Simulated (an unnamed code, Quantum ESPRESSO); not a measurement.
# Lattice dynamics of AgI (Fm-3m) in two programs, part 2 of 4

How does AgI (Fm-3m) vibrate, and is this structure a minimum?

Quantum ESPRESSO 7.5; DFT LDA, scalar-relativistic, plane waves, PseudoDojo norm-conserving pseudopotentials.

So far. Step 2 (A first look): A gap of 0.51 eV opens on this mesh, so the crystal is taken as an insulator; the start stands at -5.1 GPa. Step 4 (Self-consistent run for the response): The cell stands at -0.013 GPa, close enough for phonons. The relaxed cell has a = 5.905 Å (conventional setting).

**5. Linear response on the mesh**

Linear response treats each wavevector in the unit cell, with no supercell; the 2×2×2 mesh fixes the range of the force constants to be had.

ph.in

```
phonons
 &inputph
    prefix='x',
    outdir='./tmp',
    fildyn='x.dyn',
    tr2_ph=1.0d-18,
    epsil=.true.,
    ldisp=.true.,
    nq1=2,
    nq2=2,
    nq3=2,
 /
```

On the command line:

```console
> OMP_NUM_THREADS=1 mpirun -n 4 ph.x -nk 4 -in ph.in > ph.out
```

Numbers of over 12 decimals in the logs are rounded to 6 here.

What it wrote:

```text
[banners, grids, parts of the stress and lines that vanish by symmetry left out]
[banner, memory and clock lines left out]
Program PHONON v.7.5

     ./tmp/x.save/

     IMPORTANT: XC functional enforced from input :
     Exchange-correlation= PW
                           (   1   4   0   0   0   0   0)
     Any further DFT definition will be discarded
     Please, verify this is what you really want

     G-vector sticks info

     Reading collected, re-writing distributed wavefunctions in ./tmp/

     Dynamical matrices for ( 2, 2, 2)  uniform grid of q-points
     (   3 q-points):
       N         xq(1)         xq(2)         xq(3)
       1   0.000000000   0.000000000   0.000000000
       2   0.353553391  -0.353553391   0.353553391
       3   0.000000000  -0.707106781   0.000000000

     Number and degeneracy of irreps per q-point
       N         xq(1)         xq(2)         xq(3)   N irreps
       1   0.000000000   0.000000000   0.000000000       2
        3   3
       2   0.353553391  -0.353553391   0.353553391       4
        1   2   1   2
       3   0.000000000  -0.707106781   0.000000000       4
        1   1   2   2

     Calculation of q =    0.0000000   0.0000000   0.0000000

     phonons

     bravais-lattice index     =            0
     lattice parameter (alat)  =       7.8908  a.u.
     unit-cell volume          =     347.4168 (a.u.)^3
     number of atoms/cell      =            2
     number of atomic types    =            2
     kinetic-energy cut-off    =      86.0000  Ry
     charge density cut-off    =     344.0000  Ry
     convergence threshold     =      1.0E-18
     beta                      =       0.7000
     number of iterations used =            4
     Exchange-correlation= PW
                           (   1   4   0   0   0   0   0)

     celldm(1)=    7.89082  celldm(2)=    0.00000  celldm(3)=    0.00000
     celldm(4)=    0.00000  celldm(5)=    0.00000  celldm(6)=    0.00000

     crystal axes: (cart. coord. in units of alat)
               a(1) = ( -0.7071  0.0000  0.7071 )
               a(2) = (  0.0000  0.7071  0.7071 )
               a(3) = ( -0.7071  0.7071  0.0000 )

     reciprocal axes: (cart. coord. in units 2 pi/alat)
               b(1) = ( -0.7071 -0.7071  0.7071 )
               b(2) = (  0.7071  0.7071  0.7071 )
               b(3) = ( -0.7071  0.7071 -0.7071 )

     Atoms inside the unit cell:

     Cartesian axes

     site n.  atom      mass           positions (alat units)
        1  Ag    107.8682   tau(    1) = (    0.00000    0.00000    0.00000  )
        2  I     126.9045   tau(    2) = (   -0.70711    0.70711    0.70711  )

     Computing dynamical matrix for
                    q = (   0.0000000   0.0000000   0.0000000 )

     49 Sym.Ops. (with q -> -q+G )

     G cutoff =  542.5535  (  37461 G-vectors)     FFT grid: ( 48, 48, 48)
     number of k points=    29

     PseudoPot. # 1 for Ag read from file:
     ./pseudo/Ag.upf
     Pseudo is Norm-conserving + core correction, Zval = 19.0

     PseudoPot. # 2 for I  read from file:
     ./pseudo/I.upf
     Pseudo is Norm-conserving + core correction, Zval =  7.0

     Mode symmetry, O_h (m-3m)  point group:

     Electric field:
     Dielectric constant
     Born effective charges in two ways

     Atomic displacements:
     There are    2 irreducible representations

     Representation     1      3 modes -  To be done

     Representation     2      3 modes -  To be done

     Alpha used in Ewald sum =   2.8000

     Electric Fields Calculation

      thresh= 1.000E-02 alpha_mix =  0.700 |ddv_scf|^2 =  1.178E-07

      [... iterations left out ...]
      thresh= 1.635E-10 alpha_mix =  0.700 |ddv_scf|^2 =  1.358E-19

     End of electric fields calculation

          Dielectric constant in cartesian axis

          (       8.910909414      -0.000000000      -0.000000000 )
          (      -0.000000000       8.910909414       0.000000000 )
          (      -0.000000000       0.000000000       8.910909414 )

          Effective charges (d Force / dE) in cartesian axis without acoustic sum rule applied (asr)

           atom    1  Ag    Mean Z*:        1.67063
      Ex  (        1.67063       -0.00000        0.00000 )
      Ey  (       -0.00000        1.67063        0.00000 )
      Ez  (        0.00000       -0.00000        1.67063 )
           atom    2  I     Mean Z*:       -1.70280
      Ex  (       -1.70280       -0.00000       -0.00000 )
      Ey  (       -0.00000       -1.70280       -0.00000 )
      Ez  (        0.00000       -0.00000       -1.70280 )

          Effective charges Sum: Mean:       -0.03217
             -0.03217       -0.00000        0.00000
             -0.00000       -0.03217       -0.00000
              0.00000        0.00000       -0.03217

          Effective charges (d Force / dE) in cartesian axis with asr applied:
           atom    1  Ag    Mean Z*:        1.68672
      E*x (        1.68672        0.00000        0.00000 )
      E*y (        0.00000        1.68672        0.00000 )
      E*z (        0.00000       -0.00000        1.68672 )
           atom    2  I     Mean Z*:       -1.68672
      E*x (       -1.68672       -0.00000       -0.00000 )
      E*y (       -0.00000       -1.68672       -0.00000 )
      E*z (       -0.00000        0.00000       -1.68672 )

     Representation #   1 modes #   1   2   3

     Self-consistent Calculation

      thresh= 1.000E-02 alpha_mix =  0.700 |ddv_scf|^2 =  4.600E-08

      [... iterations left out ...]
      thresh= 1.195E-10 alpha_mix =  0.700 |ddv_scf|^2 =  1.325E-20

     End of self-consistent calculation

     Convergence has been achieved

     Representation #   2 modes #   4   5   6

     Self-consistent Calculation

      thresh= 1.000E-02 alpha_mix =  0.700 |ddv_scf|^2 =  4.896E-06

      [... iterations left out ...]
      thresh= 3.782E-10 alpha_mix =  0.700 |ddv_scf|^2 =  9.640E-19

     End of self-consistent calculation

     Convergence has been achieved

     Number of q in the star =    1
     List of q in the star:
          1   0.000000000   0.000000000   0.000000000

          Dielectric constant in cartesian axis

          (       8.910909414      -0.000000000      -0.000000000 )
          (      -0.000000000       8.910909414       0.000000000 )
          (      -0.000000000       0.000000000       8.910909414 )

          Effective charges (d Force / dE) in cartesian axis without acoustic sum rule applied (asr)

           atom    1  Ag    Mean Z*:        1.67063
      Ex  (        1.67063       -0.00000        0.00000 )
      Ey  (       -0.00000        1.67063        0.00000 )
      Ez  (        0.00000       -0.00000        1.67063 )
           atom    2  I     Mean Z*:       -1.70280
      Ex  (       -1.70280       -0.00000       -0.00000 )
      Ey  (       -0.00000       -1.70280       -0.00000 )
      Ez  (        0.00000       -0.00000       -1.70280 )

          Effective charges Sum: Mean:       -0.03217
             -0.03217       -0.00000        0.00000
             -0.00000       -0.03217       -0.00000
              0.00000        0.00000       -0.03217

          Effective charges (d Force / dE) in cartesian axis with asr applied:
           atom    1  Ag    Mean Z*:        1.68672
      E*x (        1.68672        0.00000        0.00000 )
      E*y (        0.00000        1.68672        0.00000 )
      E*z (        0.00000       -0.00000        1.68672 )
           atom    2  I     Mean Z*:       -1.68672
      E*x (       -1.68672       -0.00000       -0.00000 )
      E*y (       -0.00000       -1.68672       -0.00000 )
      E*z (       -0.00000        0.00000       -1.68672 )

          Effective charges (d P / du) in cartesian axis

           atom      1Ag
      Px  (        1.67064       -0.00000        0.00000 )
      Py  (        0.00000        1.67064        0.00000 )
      Pz  (       -0.00000        0.00000        1.67064 )
           atom      2I
      Px  (       -1.70280        0.00000       -0.00000 )
      Py  (       -0.00000       -1.70280        0.00000 )
      Pz  (       -0.00000        0.00000       -1.70280 )

     Diagonalizing the dynamical matrix

     q = (    0.000000000   0.000000000   0.000000000 )

 **************************************************************************
     freq (    1) =       0.041424 [THz] =       1.381749 [cm-1]
     freq (    2) =       0.041424 [THz] =       1.381749 [cm-1]
     freq (    3) =       0.041424 [THz] =       1.381749 [cm-1]
     freq (    4) =       2.255462 [THz] =      75.234112 [cm-1]
     freq (    5) =       2.255462 [THz] =      75.234112 [cm-1]
     freq (    6) =       2.255462 [THz] =      75.234112 [cm-1]
 **************************************************************************

     Mode symmetry, O_h (m-3m)  point group:

     freq (   1-   3) =          1.4  [cm-1]   --> T_1u G_15  G_4- I
     freq (   4-   6) =         75.2  [cm-1]   --> T_1u G_15  G_4- I

     Calculation of q =    0.3535534  -0.3535534   0.3535534
     [... set-up and bands at k+q left out ...]

     Mode symmetry, D_3d (-3m)  point group:

     Atomic displacements:
     There are    4 irreducible representations

     Representation     1      1 modes -  To be done

     Representation     2      2 modes -  To be done

     Representation     3      1 modes -  To be done

     Representation     4      2 modes -  To be done

     Message from routine init_vloc:
     Interpolation table for Vloc re-allocated

     Alpha used in Ewald sum =   2.8000

     Representation #   1 mode #   1

     Self-consistent Calculation

      thresh= 1.000E-02 alpha_mix =  0.700 |ddv_scf|^2 =  3.772E-05

      [... iterations left out ...]
      thresh= 4.913E-10 alpha_mix =  0.700 |ddv_scf|^2 =  1.315E-19

     End of self-consistent calculation

     Convergence has been achieved

     Representation #   2 modes #   2   3

     Self-consistent Calculation

[...]
[... iterations left out ...]
[...]
End of self-consistent calculation

     Convergence has been achieved

     Representation #   3 mode #   4

     Self-consistent Calculation

[...]
[... iterations left out ...]
[...]
End of self-consistent calculation

     Convergence has been achieved

     Representation #   4 modes #   5   6

     Self-consistent Calculation

[...]
[... iterations left out ...]
[...]
End of self-consistent calculation

     Convergence has been achieved

     Number of q in the star =    4
     List of q in the star:
          1   0.353553391  -0.353553391   0.353553391
          2   0.353553391   0.353553391  -0.353553391
          3  -0.353553391  -0.353553391  -0.353553391
          4   0.353553391  -0.353553391  -0.353553391

     Diagonalizing the dynamical matrix

     q = (    0.353553391  -0.353553391   0.353553391 )

 **************************************************************************
     freq (    1) =      -1.269677 [THz] =     -42.351868 [cm-1]
     freq (    2) =      -1.269677 [THz] =     -42.351868 [cm-1]
     freq (    3) =       2.048116 [THz] =      68.317811 [cm-1]
     freq (    4) =       2.048116 [THz] =      68.317811 [cm-1]
     freq (    5) =       2.838388 [THz] =      94.678442 [cm-1]
     freq (    6) =       3.489342 [THz] =     116.391926 [cm-1]
 **************************************************************************

     Mode symmetry, D_3d (-3m)  point group:

     freq (   1-   2) =        -42.4  [cm-1]   --> E_g  L_3
     freq (   3-   4) =         68.3  [cm-1]   --> E_u  L_3'
     freq (   5-   5) =         94.7  [cm-1]   --> A_2u L_2'
     freq (   6-   6) =        116.4  [cm-1]   --> A_1g L_1

     Calculation of q =    0.0000000  -0.7071068   0.0000000
     [... set-up and bands at k+q left out ...]

     Mode symmetry, D_4h(4/mmm) point group:

     Atomic displacements:
     There are    4 irreducible representations

     Representation     1      1 modes -  To be done

     Representation     2      1 modes -  To be done

     Representation     3      2 modes -  To be done

     Representation     4      2 modes -  To be done

     Alpha used in Ewald sum =   2.8000

     Representation #   1 mode #   1

     Self-consistent Calculation

[...]
[... iterations left out ...]
[...]
End of self-consistent calculation

     Convergence has been achieved

     Representation #   2 mode #   2

     Self-consistent Calculation

[...]
[... iterations left out ...]
[...]
End of self-consistent calculation

     Convergence has been achieved

     Representation #   3 modes #   3   4

     Self-consistent Calculation

      thresh= 1.000E-02 alpha_mix =  0.700 |ddv_scf|^2 =  3.963E-07

      [... iterations left out ...]
      thresh= 2.877E-10 alpha_mix =  0.700 |ddv_scf|^2 =  2.349E-19

     End of self-consistent calculation

     Convergence has been achieved

     Representation #   4 modes #   5   6

     Self-consistent Calculation

      thresh= 1.000E-02 alpha_mix =  0.700 |ddv_scf|^2 =  1.807E-05

      [... iterations left out ...]
      thresh= 1.036E-10 alpha_mix =  0.700 |ddv_scf|^2 =  4.547E-20

     End of self-consistent calculation

     Convergence has been achieved

     Number of q in the star =    3
     List of q in the star:
          1   0.000000000  -0.707106781   0.000000000
          2  -0.707106781   0.000000000  -0.000000000
          3  -0.000000000  -0.000000000   0.707106781

     Diagonalizing the dynamical matrix

     q = (    0.000000000  -0.707106781   0.000000000 )

 **************************************************************************
     freq (    1) =       0.961596 [THz] =      32.075393 [cm-1]
     freq (    2) =       0.961596 [THz] =      32.075393 [cm-1]
     freq (    3) =       1.449152 [THz] =      48.338517 [cm-1]
     freq (    4) =       2.910437 [THz] =      97.081716 [cm-1]
     freq (    5) =       2.910437 [THz] =      97.081716 [cm-1]
     freq (    6) =       3.564545 [THz] =     118.900424 [cm-1]
 **************************************************************************

     Mode symmetry, D_4h(4/mmm) point group:

     freq (   1-   2) =         32.1  [cm-1]   --> E_u  X_5' M_5'
     freq (   3-   3) =         48.3  [cm-1]   --> A_2u X_4' M_4'
     freq (   4-   5) =         97.1  [cm-1]   --> E_u  X_5' M_5'
     freq (   6-   6) =        118.9  [cm-1]   --> A_2u X_4' M_4'
```

Hardware: 4 MPI ranks of Arm Neoverse V2, shared host.

This step gave:

```yaml
miss_of_the_charge_sum_rule: 0.03217 e
largest_acoustic_frequency_at_the_zone_centre_before_the_sum_rule: 1.38 cm⁻¹
highest_optical_zone_centre_mode_no_lo_to_term: 75.23 cm⁻¹
lowest_optical_zone_centre_mode: 75.23 cm⁻¹
mean_high_frequency_dielectric_constant: 8.911
largest_born_charge_in_size_third_of_the_trace: 1.703 e
lowest_mode_on_the_q_mesh_acoustic_ones_at_the_zone_centre_apart: -42.35 cm⁻¹
```

Frequencies (cm⁻¹) at each irreducible wavevector; negative means imaginary. Frequencies by wavevector:

```tsv
q (fractions)	star	mode 1	mode 2	mode 3	mode 4	mode 5	mode 6
0 0 0	1	1.38	1.38	1.38	75.23	75.23	75.23
0 0 -0.5	4	-42.35	-42.35	68.32	68.32	94.68	116.4
0 -0.5 -0.5	3	32.08	32.08	48.34	97.08	97.08	118.9
```

Optical modes; normalised displacements of the dynamical-matrix file. Modes at Γ, with each element's share of the kinetic energy:

```tsv
mode	frequency (cm⁻¹)	symmetry	Ag %	I %
1	75.2	T1u	54	46
2	75.2	T1u	54	46
3	75.2	T1u	54	46
```

Displacements in mode 1 (75.2 cm⁻¹), the largest set to 1:
```
Ag1 -1.00  0.99  0.30
I2   0.85 -0.84 -0.25
```

Born charge (rows field, columns displacement), before the sum rule (e), principal values of the symmetric part by kind of site:

```tsv
atom	atoms with these values	low	middle	high	mean
Ag1	1	1.67	1.67	1.67	1.67
I2	1	-1.70	-1.70	-1.70	-1.70
```

In full for Ag1:

```
1.67 0.00 0.00
0.00 1.67 0.00
0.00 0.00 1.67
```

High-frequency dielectric tensor:

```
8.91 0.00 0.00
0.00 8.91 0.00
0.00 0.00 8.91
```

The acoustic modes at Γ come out as far as 1.4 cm⁻¹ from zero, where they should vanish, a small numerical error; the Born charges miss their sum rule by 0.032 e, which is fair.

**6. Fourier transform to real space**

The dynamical matrices of the mesh are Fourier-transformed to force constants in real space, after the long-range dipole part is taken out.

q2r.in

```
 &input
    fildyn='x.dyn',
    zasr='crystal',
    flfrc='x.fc',
 /
```

On the command line:

```console
> q2r.x < q2r.in > q2r.out
```

What it wrote:

```text
[banners, grids, parts of the stress and lines that vanish by symmetry left out]
[banner, memory and clock lines left out]
Program Q2R v.7.5

  reading grid info from file x.dyn0

  reading force constants from file x.dyn1
 macroscopic fields = T
   8.91091  -0.00000  -0.00000
  -0.00000   8.91091   0.00000
[...]
na=            1
[...]
na=            2
[...]
-0.00000  -1.70280  -0.00000
   0.00000  -0.00000  -1.70280
  Norm of the difference between old and new effective charges:    0.039399
  alpha Ewald:    1.577190
  nqs=            1
 q=   0.00000000  0.00000000  0.00000000
  reading force constants from file x.dyn2
  alpha Ewald:    1.577190
  nqs=            4
 q=   0.35355339 -0.35355339  0.35355339
[...]
reading force constants from file x.dyn3
  alpha Ewald:    1.577190
  nqs=            3
[...]
q=  -0.70710678  0.00000000 -0.00000000
 q=  -0.00000000 -0.00000000  0.70710678

      q-space grid ok, #points =    8

      fft-check warning: sum of imaginary terms = 4.914083E-10
```

**7. Dispersion**

From the force constants any wavevector is cheap; points of the mesh come back as solved, but for the sum rule and, in polar crystals, the LO-TO term at Γ; the rest is interpolation.

matdyn.in

```
 &input
    asr='crystal',
    flfrc='x.fc',
    flfrq='x.freq',
    flvec='x.modes',
    q_in_band_form=.true.,
    q_in_cryst_coord=.true.,
 /
8
  0.0000000   0.0000000   0.0000000  12  ! GAMMA
  0.0000000   0.5000000   0.5000000  12  ! X
 -0.0000000   0.6250000   0.3750000   1  ! U
 -0.3750000   0.3750000  -0.0000000  12  ! K
  0.0000000   0.0000000   0.0000000  12  ! GAMMA
 -0.0000000   0.5000000  -0.0000000  12  ! L
 -0.2500000   0.5000000   0.2500000  12  ! W
  0.0000000   0.5000000   0.5000000   1  ! X
```

On the command line:

```console
> matdyn.x -in matdyn.in > matdyn.out
```

What it wrote:

```text
[banner, memory and clock lines left out]
Program MATDYN v.7.5

 mass for atomic type   1 not given; uses mass from file x.fc
 mass for atomic type   2 not given; uses mass from file x.fc
 Norm of the difference between old and new effective charges:    7.253e-17

 Norm of the difference between old and new force-constants:   1.97898e-05
```

Read from the output:

| Quantity | Value |
| --- | --- |
| lowest frequency on the path | -42.35 cm⁻¹ |

Matdyn.x, sum rule crystal. The phonon branches at the labelled points (cm⁻¹):

```tsv
point	branch 1	branch 2	branch 3	branch 4	branch 5	branch 6
Γ	0	0	0	75	75	104
halfway	17	17	77	84	85	85
X	32	32	48	97	97	119
halfway	31	42	48	93	98	116
U	25	45	61	83	100	110
jump to K	25	45	61	83	100	110
halfway	-25	14	62	76	86	102
Γ	0	0	0	75	75	104
halfway	-22	-22	67	69	69	111
L	-42	-42	68	68	95	116
halfway	-7	31	70	72	92	112
W	41	41	68	74	105	105
halfway	34	47	47	90	99	114
X	32	32	48	97	97	119
```

The phonon branches as a text plot (rows in cm⁻¹):

```
    116 |          ******                    *********       ****
    109 |         *      ***             ****         **** **
    102 |***     *      *****************               ******
     95 |   **    ******     **                  **** **      ***
     89 |     * **      *      **              **    *       **
     82 |    ***         *   *** **           *             *
     75 |****  **         ***   *  *******   *        * ****
     68 |     *  *        ****   ***      ******************
     62 |         *           ****                          *
     55 |    *     *     *        *        *
     48 |           ******                *                  ****
     42 |   *          *  ***      *                   ****** *
     35 |           ***      *           *              *   *****
     28 |  *     ***   ***    *     *                 **
     21 |       *         **   *        *            *
     15 | *   **                *    **
      8 |    *                   *
      1 |** *                        ***
     -5 |  *                *     ***   **            *
    -12 |                         *       *
    -19 |                    *   *         **
    -26 |                     ***            *      **
    -32 |                                     *
    -39 |                                      ******
         Γ           X  U|K            Γ         L        W     X
```

The path dips to 42i cm⁻¹.

(Part 2 of 4 ends here.)

[Host names and launcher messages were left out of these logs when they were recorded.]

[Logs are printed without paths, hosts, clocks, repeated set-up lines and the standing remarks that a program may print on its own settings, such as how far it seeks lower states.]

[Hosts, paths, dates, database ids (printed as entryN), source tags and the programs' standing remarks are cut or masked in the printed files.]
